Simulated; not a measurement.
Records of electronic-structure calculations.

```
! title: YbS (Fm-3m): the cell at rest
! method: DFT PBEsol+U, scalar-relativistic, plane waves, PAW
! program: unnamed code
! settings of one run: cutoff 420 eV, 8×8×8 k-mesh, fixed occupations, U eff Yb: 6.0 eV, Hubbard terms Yb f U_eff 6 eV
! cost: 3 runs, 6.4 s in all on 4 threads of Arm Neoverse V2, shared host (the runs of this entry)
! notes: The database entry behind the starting cell differs from later determinations by our own check (about 0.3 % short). The program’s warnings: metallic iterate. The runs are without spin polarisation, although Yb often carries a moment. Spin-orbit coupling is left out, which can matter for the heavy elements here.
! space group after relaxation (within 0.01 Å): Fm-3m
! lattice constant a: 5.598 Å
! lattice constant b: 5.598 Å
! lattice constant c: 5.598 Å
! volume per atom: 21.9 Å³
! gap on the k-mesh: 0.625 eV
CELL_PARAMETERS angstrom
0.00000 2.79925 2.79925
2.79925 0.00000 2.79925
2.79925 2.79925 0.00000
ATOMIC_POSITIONS crystal
Yb 0.50000 0.50000 0.50000
S 0.00000 0.00000 0.00000
```

[Logs are printed without paths, hosts, clocks, repeated set-up lines and the standing remarks that a program may print on its own settings, such as how far it seeks lower states.]

[Hosts, paths, dates, database ids (printed as entryN), source tags and the programs' standing remarks are cut or masked in the printed files.]
